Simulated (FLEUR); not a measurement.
# GdBi: which magnetic order is lowest, part 2 of 3

Wanted: the moments of GdBi and the energy of each order that was tried.

FLEUR MaX-R8.1; PBE with U = 6 eV on Gd f; all-electron FLAPW, Dirac cores, scalar-relativistic bands.

So far, largest spin moment in the muffin-tin sphere (μB): step 2 (order 1, typed as ferro +) 7.08.

## (3) Run 2 (antiferro q=(0,1/2,1/2) +-)

An opposed order shows whether neighbours prefer unlike signs.

This order needs a doubled cell of 4 atoms. The mesh is halved along the doubled vector, so that both cells sample the same points. The k list default-1 (kpts.xml, not shown) is a Γ-centred 6×3×6 mesh.

Input file inp.xml:

```
<?xml version="1.0" encoding="UTF-8" standalone="no"?>
<fleurInput fleurInputVersion="0.39">
   <comment>
      GdBi
   </comment>
   <calculationSetup>
      <cutoffs Kmax="3.6" Gmax="10.8" GmaxXC="10.8" numbands="0"/>
      <scfLoop itmax="130" minDistance="0.0001" maxIterBroyd="15" imix="Anderson" alpha="0.05" precondParam="0.0" spinf="2.0" sdNocoIR="T"/>
      <coreElectrons ctail="T" frcor="F" kcrel="0" coretail_lmax="0"/>
      <xcFunctional name="pbe" relativisticCorrections="F"/>
      <magnetism jspins="2"/>
      <soc l_soc="F" theta="0.0" phi="0.0" spav="F"/>
      <expertModes spex="0" secvar="F"/>
      <geometryOptimization l_f="F" forcealpha="1.0" forcemix="BFGS" epsdisp="0.00001" epsforce="0.00001"/>
      <ldaU l_linMix="F" mixParam="0.05" spinf="1.0"/>
   </calculationSetup>
   <cell>
      <bzIntegration valenceElectrons="66.0" mode="hist" fermiSmearingEnergy="0.00110248">
         <kPointListSelection listName="default-1"/>
         <xi:include xmlns:xi="http://www.w3.org/2001/XInclude" href="kpts.xml"> </xi:include>
      </bzIntegration>
      <xi:include xmlns:xi="http://www.w3.org/2001/XInclude" href="sym.xml"> </xi:include>
      <bulkLattice scale="1.0">
         <bravaisMatrix>
            <row-1>    0.0000000000000000     6.0360663268281591     6.0360663268281591</row-1>
            <row-2>   12.0721326536563183     0.0000000000000000    12.0721326536563183</row-2>
            <row-3>   12.0721326536563183     6.0360663268281591     6.0360663268281591</row-3>
         </bravaisMatrix>
      </bulkLattice>
   </cell>
   <atomSpecies>
      <species name="Gadolinium7.001" element="Gd" atomicNumber="64">
         <mtSphere radius="2.8" gridPoints="925" logIncrement="0.014"/>
         <atomicCutoffs lmax="10" lnonsphr="8"/>
         <electronConfig flipSpins="F">
            <coreConfig>(1s1/2) (2s1/2) (2p1/2) (2p3/2) (3s1/2) (3p1/2) (3p3/2) (4s1/2) (3d3/2) (3d5/2) (4p1/2) (4p3/2) (4d3/2) (4d5/2)</coreConfig>
            <valenceConfig>(5s1/2) (5p1/2) (5p3/2) (6s1/2) (4f5/2) (4f7/2) (5d3/2) (5d5/2)</valenceConfig>
            <stateOccupation state="(4f5/2)" spinUp="2.5005" spinDown="0.4995"/>
            <stateOccupation state="(4f7/2)" spinUp="4.0" spinDown="0.0"/>
            <stateOccupation state="(5d3/2)" spinUp="0.4" spinDown="0.0"/>
            <stateOccupation state="(5d5/2)" spinUp="0.6" spinDown="0.0"/>
         </electronConfig>
         <energyParameters s="6" p="6" d="5" f="4"/>
         <ldaU l="3" U="6.0" J="0.0" l_amf="F"/>
         <lo type="SCLO" l="0" n="5" eDeriv="0"/>
         <lo type="SCLO" l="1" n="5" eDeriv="0"/>
      </species>
      <species name="Gadolinium-7.001" element="Gd" atomicNumber="64">
         <mtSphere radius="2.8" gridPoints="925" logIncrement="0.014"/>
         <atomicCutoffs lmax="10" lnonsphr="8"/>
         <electronConfig flipSpins="F">
            <coreConfig>(1s1/2) (2s1/2) (2p1/2) (2p3/2) (3s1/2) (3p1/2) (3p3/2) (4s1/2) (3d3/2) (3d5/2) (4p1/2) (4p3/2) (4d3/2) (4d5/2)</coreConfig>
            <valenceConfig>(5s1/2) (5p1/2) (5p3/2) (6s1/2) (4f5/2) (4f7/2) (5d3/2) (5d5/2)</valenceConfig>
            <stateOccupation state="(4f5/2)" spinUp="0.4995" spinDown="2.5005"/>
            <stateOccupation state="(4f7/2)" spinUp="0.0" spinDown="4.0"/>
            <stateOccupation state="(5d3/2)" spinUp="0.0" spinDown="0.4"/>
            <stateOccupation state="(5d5/2)" spinUp="0.0" spinDown="0.6"/>
         </electronConfig>
         <energyParameters s="6" p="6" d="5" f="4"/>
         <ldaU l="3" U="6.0" J="0.0" l_amf="F"/>
         <lo type="SCLO" l="0" n="5" eDeriv="0"/>
         <lo type="SCLO" l="1" n="5" eDeriv="0"/>
      </species>
      <species name="Bismuth (Bi)" element="Bi" atomicNumber="83">
         <mtSphere radius="2.8" gridPoints="925" logIncrement="0.015"/>
         <atomicCutoffs lmax="10" lnonsphr="8"/>
         <electronConfig flipSpins="F">
            <coreConfig>(1s1/2) (2s1/2) (2p1/2) (2p3/2) (3s1/2) (3p1/2) (3p3/2) (4s1/2) (3d3/2) (3d5/2) (4p1/2) (4p3/2) (5s1/2) (4d3/2) (4d5/2) (5p1/2) (5p3/2) (4f5/2) (4f7/2)</coreConfig>
            <valenceConfig>(6s1/2) (5d3/2) (5d5/2) (6p1/2) (6p3/2)</valenceConfig>
            <stateOccupation state="(6p1/2)" spinUp="0.500000" spinDown="0.500000"/>
            <stateOccupation state="(6p3/2)" spinUp="1.000000" spinDown="1.000000"/>
         </electronConfig>
         <energyParameters s="6" p="6" d="6" f="5"/>
         <lo type="SCLO" l="2" n="5" eDeriv="0"/>
      </species>
   </atomSpecies>
   <atomGroups>
      <atomGroup species="Gadolinium7.001">
         <relPos label="                   1">.0000000000 .0000000000 .0000000000</relPos>
         <force calculate="T" relaxXYZ="TTT"/>
      </atomGroup>
      <atomGroup species="Gadolinium-7.001">
         <relPos label="                   2">.0000000000 1.000/2.000 .0000000000</relPos>
         <force calculate="T" relaxXYZ="TTT"/>
      </atomGroup>
      <atomGroup species="Bismuth (Bi)">
         <relPos label="                   3">1.000/2.000 .0000000000 1.000/2.000</relPos>
         <force calculate="T" relaxXYZ="TTT"/>
      </atomGroup>
      <atomGroup species="Bismuth (Bi)">
         <relPos label="                   4">1.000/2.000 1.000/2.000 1.000/2.000</relPos>
         <force calculate="T" relaxXYZ="TTT"/>
      </atomGroup>
   </atomGroups>
   <output dos="F" band="F" slice="F">
      <bandDOS minEnergy="-.5*Htr" maxEnergy="0.5*Htr" sigma="0.015" storeEVData="T"/>
      <plotting iplot="0" polar="F">
         <plot TwoD="T" vec1="  1.0  0.0  0.0" vec2="  0.0  1.0  0.0" vec3="  0.0  0.0  1.0" zero="  0.0  0.0  0.0" file="plot"/>
      </plotting>
      <moessbauerParams electricFieldGradient="F" isomerShift="F" coreHyperfine="F" valenceHyperfine="F"/>
   </output>
</fleurInput>
```

Input file crystal.txt:

```
GdBi
&input film=F cartesian=F /
0.00000000000  3.19414874370  3.19414874370
6.38829748740  0.00000000000  6.38829748740
6.38829748740  3.19414874370  3.19414874370
1.8897261246
1.0 1.0 1.0

4
64 0.00000000000  0.00000000000  0.00000000000 : 7.001
64 0.00000000000  0.50000000000  0.00000000000 : -7.001
83 0.50000000000  0.00000000000  0.50000000000
83 0.50000000000  0.50000000000  0.50000000000

&kpt div1=6 div2=3 div3=6 gamma=T /
```

Started as:

```
OMP_NUM_THREADS=1 inpgen -f crystal.txt > inpgen.log  # inp.xml is then edited as shown
OMP_NUM_THREADS=1 mpirun -n 4 fleur_MPI > fleur.log
```

The program printed:

```text
[banner, memory and clock lines left out]
Welcome to FLEUR        (www.flapw.de)
      MaX-Release 8.1          (www.max-centre.eu)

 ========== k-point set info ==========
 Selected k-point list: default-1
 k-point list type: mesh
 0 x 0 x 0
 Number of k points: 36

 ------------Calculation Setup---------------------------
 Number of PE/node        :            4
 Number of OMP-threads    :            1
 k-points in parallel     :            4
 pe's per k-point         :            1
 No of k-point loops      :            9
 Eigenvalue solver        :       lapack
 Number of basis functions:          750
 Approximate size of matrices (H+S) per k-point:         0.008 GB
 Iteration:     1   Distance:      19.61371326 me/bohr^3
 Iteration:     2   Distance:      18.75730720 me/bohr^3
 Iteration:     3   Distance:       4.25554903 me/bohr^3
 Iteration:     4   Distance:       1.88772580 me/bohr^3
 Iteration:     5   Distance:       0.88124656 me/bohr^3
 Iteration:     6   Distance:       0.16910254 me/bohr^3
 Iteration:     7   Distance:       0.15837479 me/bohr^3
 Iteration:     8   Distance:       0.06680099 me/bohr^3
 Iteration:     9   Distance:       0.03424045 me/bohr^3
 Iteration:    10   Distance:       0.03764743 me/bohr^3
 Iteration:    11   Distance:       0.00676784 me/bohr^3
 Iteration:    12   Distance:       0.00529716 me/bohr^3
 Iteration:    13   Distance:       0.00123101 me/bohr^3
 Iteration:    14   Distance:       0.00032568 me/bohr^3
 Iteration:    15   Distance:       0.00026249 me/bohr^3
 Iteration:    16   Distance:       0.00025052 me/bohr^3
 Iteration:    17   Distance:       0.00011897 me/bohr^3
 Iteration:    18   Distance:       0.00007940 me/bohr^3

 ********************************************************************
 Run finished successfully
 Stop message:
   all done
 ********************************************************************

--- out.xml (last complete iteration) ---
<iteration numberForCurrentRun="   18" overallNumber="   18">
         [... left out ...]
         <bandgap value="0.0000003680" units="eV"/>
         <sumValenceSingleParticleEnergies value="-20.5376978559" units="Htr"/>
         <FermiEnergy value="0.2753978199" units="Htr"/>
         <valenceDensity>
            <mtCharges spin="1">
               <mtCharge atomType="1" total="11.5032928" s="1.0745602" p="2.9865425" d="0.4658589" f="6.9744471"/>
               <mtCharge atomType="2" total="4.3963527" s="1.0632226" p="2.9633975" d="0.3398395" f="0.0280055"/>
               <mtCharge atomType="3" total="6.7816126" s="0.7718870" p="1.0362736" d="4.9674807" f="0.0047002"/>
               <mtCharge atomType="4" total="6.7540418" s="0.7703506" p="1.0083088" d="4.9689718" f="0.0050158"/>
            </mtCharges>
            <mtCharges spin="2">
               <mtCharge atomType="1" total="4.3963527" s="1.0632226" p="2.9633975" d="0.3398395" f="0.0280055"/>
               <mtCharge atomType="2" total="11.5032928" s="1.0745602" p="2.9865425" d="0.4658589" f="6.9744471"/>
               <mtCharge atomType="3" total="6.7540418" s="0.7703506" p="1.0083088" d="4.9689718" f="0.0050158"/>
               <mtCharge atomType="4" total="6.7816126" s="0.7718870" p="1.0362736" d="4.9674807" f="0.0047002"/>
            </mtCharges>
            <spinDependentCharge spin="1" total="33.0000000" interstitial="3.5647002" mtSpheres="29.4352998"/>
            <spinDependentCharge spin="2" total="33.0000000" interstitial="3.5647002" mtSpheres="29.4352998"/>
            <totalCharge value="66.0000000000"/>
         </valenceDensity>
         [... left out ...]
         <magneticMomentsInMTSpheres units="muBohr">
            <globalMagMoment atomType="1" vec="0.00000   0.00000   7.10694"/>
            <localMagMoment atomType="1" vec="0.00000   0.00000   7.10694"/>
            <globalMagMoment atomType="2" vec="0.00000   0.00000  -7.10694"/>
            <localMagMoment atomType="2" vec="0.00000   0.00000  -7.10694"/>
            <globalMagMoment atomType="3" vec="0.00000   0.00000   0.02757"/>
            <localMagMoment atomType="3" vec="0.00000   0.00000   0.02757"/>
            <globalMagMoment atomType="4" vec="0.00000   0.00000  -0.02757"/>
            <localMagMoment atomType="4" vec="0.00000   0.00000  -0.02757"/>
         </magneticMomentsInMTSpheres>
         [... left out ...]
         <totalEnergy value="   -65724.3596509486" units="Htr">
            <sumOfEigenvalues value="   -40631.3357454472">
               <coreElectrons value="-40610.7980475912"/>
               <valenceElectrons value="-20.5376978559"/>
            </sumOfEigenvalues>
            <densityCoulombPotentialIntegral value="-114029.7739257423"/>
            <densityEffectivePotentialIntegral value="-115728.3427781019"/>
            <chargeDenXCDenIntegral value="-1298.3817356313"/>
            <FockExchangeEnergyValence value="0.0000000000"/>
            <FockExchangeEnergyCore value="0.0000000000"/>
         [... left out ...]
            <dftUCorrection value="-1.5322574389"/>
            <tkbTimesEntropy value="0.0002073862"/>
            <freeEnergy value="-65724.3598583348"/>
            <extrapolationTo0K value="-65724.3597546417"/>
         </totalEnergy>
         [... left out ...]
         <ldaUDensityMatrixConvergence>
            <distance spin="1" distance="0.000001"/>
            <distance spin="2" distance="0.000001"/>
         </ldaUDensityMatrixConvergence>
         <densityConvergence units="me/bohr^3">
            <chargeDensity spin="1" distance="0.0000502175"/>
            <chargeDensity spin="2" distance="0.0000502175"/>
            <overallChargeDensity distance="0.0000615041"/>
            <spinDensity distance="0.0000794004"/>
         </densityConvergence>
      </iteration>
```

The job ended after 1.7 min (4 MPI ranks of Intel Xeon Platinum 8375C at 2.90GHz (Ice Lake), shared host; peak memory 0.56 GiB; 6.9 min of CPU time).

Spin moment in the muffin-tin sphere by atom:

```
atom  spin moment in the muffin-tin sphere (μB)
 Gd1                                       7.11
 Gd2                                      -7.11
 Bi3                                       0.03
 Bi4                                      -0.03
```

Numbers from this step:

| Quantity | Value |
| --- | --- |
| free energy | -1788450.9419 eV |
| program's band gap on this mesh (in a metal only a level spacing) | 3.68e-7 eV |
| magnetization | 0 μB |
| final state | antiferromagnetic |

It lies 3.90 meV a seeded atom under the first start, and its largest moment is 7.11 μB against 7.08 μB.

## (4) Start 3: antiferro q=(0,0,1/2) +-

An opposed order shows whether neighbours prefer unlike signs.

The cell is doubled to 4 atoms to hold this order. The mesh is halved along the doubled vector, so that both cells sample the same points. The k list default-1 (kpts.xml, not shown) is a Γ-centred 6×6×3 mesh.

Changes to inp.xml since step 3:

```diff
@@ -25,4 +25,4 @@
             <row-1>    0.0000000000000000     6.0360663268281591     6.0360663268281591</row-1>
-            <row-2>   12.0721326536563183     0.0000000000000000    12.0721326536563183</row-2>
-            <row-3>   12.0721326536563183     6.0360663268281591     6.0360663268281591</row-3>
+            <row-2>    6.0360663268281591     0.0000000000000000     6.0360663268281591</row-2>
+            <row-3>   12.0721326536563183    12.0721326536563183     0.0000000000000000</row-3>
          </bravaisMatrix>
@@ -82,3 +82,3 @@
       <atomGroup species="Gadolinium-7.001">
-         <relPos label="                   2">.0000000000 1.000/2.000 .0000000000</relPos>
+         <relPos label="                   2">.0000000000 .0000000000 1.000/2.000</relPos>
          <force calculate="T" relaxXYZ="TTT"/>
@@ -86,7 +86,4 @@
       <atomGroup species="Bismuth (Bi)">
-         <relPos label="                   3">1.000/2.000 .0000000000 1.000/2.000</relPos>
-         <force calculate="T" relaxXYZ="TTT"/>
-      </atomGroup>
-      <atomGroup species="Bismuth (Bi)">
-         <relPos label="                   4">1.000/2.000 1.000/2.000 1.000/2.000</relPos>
+         <relPos label="                   3">1.000/2.000 1.000/2.000 1.000/4.000</relPos>
+         <relPos label="                   4">1.000/2.000 1.000/2.000 -1.000/4.000</relPos>
          <force calculate="T" relaxXYZ="TTT"/>
```

Input file crystal.txt:

```
GdBi
&input film=F cartesian=F /
0.00000000000  3.19414874370  3.19414874370
3.19414874370  0.00000000000  3.19414874370
6.38829748740  6.38829748740  0.00000000000
1.8897261246
1.0 1.0 1.0

4
64 0.00000000000  0.00000000000  0.00000000000 : 7.001
64 0.00000000000  0.00000000000  0.50000000000 : -7.001
83 0.50000000000  0.50000000000  0.25000000000
83 0.50000000000  0.50000000000  0.75000000000

&kpt div1=6 div2=6 div3=3 gamma=T /
```

The program printed:

```text
[banner, memory and clock lines left out]
Welcome to FLEUR        (www.flapw.de)
      MaX-Release 8.1          (www.max-centre.eu)

 ========== k-point set info ==========
 Selected k-point list: default-1
 k-point list type: mesh
 0 x 0 x 0
 Number of k points: 36

 [... set-up left out ...]
 Iteration:     1   Distance:      19.65854814 me/bohr^3
 Iteration:     2   Distance:      18.79917544 me/bohr^3
 Iteration:     3   Distance:       4.23080773 me/bohr^3
 Iteration:     4   Distance:       1.83598232 me/bohr^3
 Iteration:     5   Distance:       0.89027751 me/bohr^3
[...]
[... left out ...]
            <freeEnergy value="-65724.3604451054"/>
            <extrapolationTo0K value="-65724.3603465082"/>
         </totalEnergy>
         [... left out ...]
         <ldaUDensityMatrixConvergence>
            <distance spin="1" distance="0.000001"/>
            <distance spin="2" distance="0.000001"/>
         </ldaUDensityMatrixConvergence>
         <densityConvergence units="me/bohr^3">
            <chargeDensity spin="1" distance="0.0000644237"/>
            <chargeDensity spin="2" distance="0.0000588800"/>
            <overallChargeDensity distance="0.0000879821"/>
            <spinDensity distance="0.0000865660"/>
         </densityConvergence>
      </iteration>
```

It took 89 s on 4 MPI ranks; peak memory 0.56 GiB; 5.9 min of CPU time.

Spin moment in the muffin-tin sphere by atom:

```
atom  spin moment in the muffin-tin sphere (μB)
 Gd1                                       7.14
 Gd2                                      -7.14
 Bi3                                       0.00
 Bi4                                       0.00
```

Numbers from this step:

| Property | Result |
| --- | --- |
| free energy | -1788450.9578 eV |
| program's band gap on this mesh (in a metal only a level spacing) | 0.05895 eV |
| magnetization | 0 μB |
| final state | antiferromagnetic |

It lies 11.9 meV a seeded atom under the first start, and its largest moment is 7.14 μB against 7.08 μB.

(Part 2 of 3 ends here.)

[Logs and program files are shortened in this print: banners, set-up blocks, solver, clock and traceback lines can be left out without a mark of their own.]

[Logs are printed without paths, hosts, clocks, repeated set-up lines and the standing remarks that a program may print on its own settings, such as how far it seeks lower states.]

[Hosts, paths, dates, database ids (printed as entryN), source tags and the programs' standing remarks are cut or masked in the printed files.]

[Where a cell is said to come from a database of computed structures, the database is the Materials Project.]
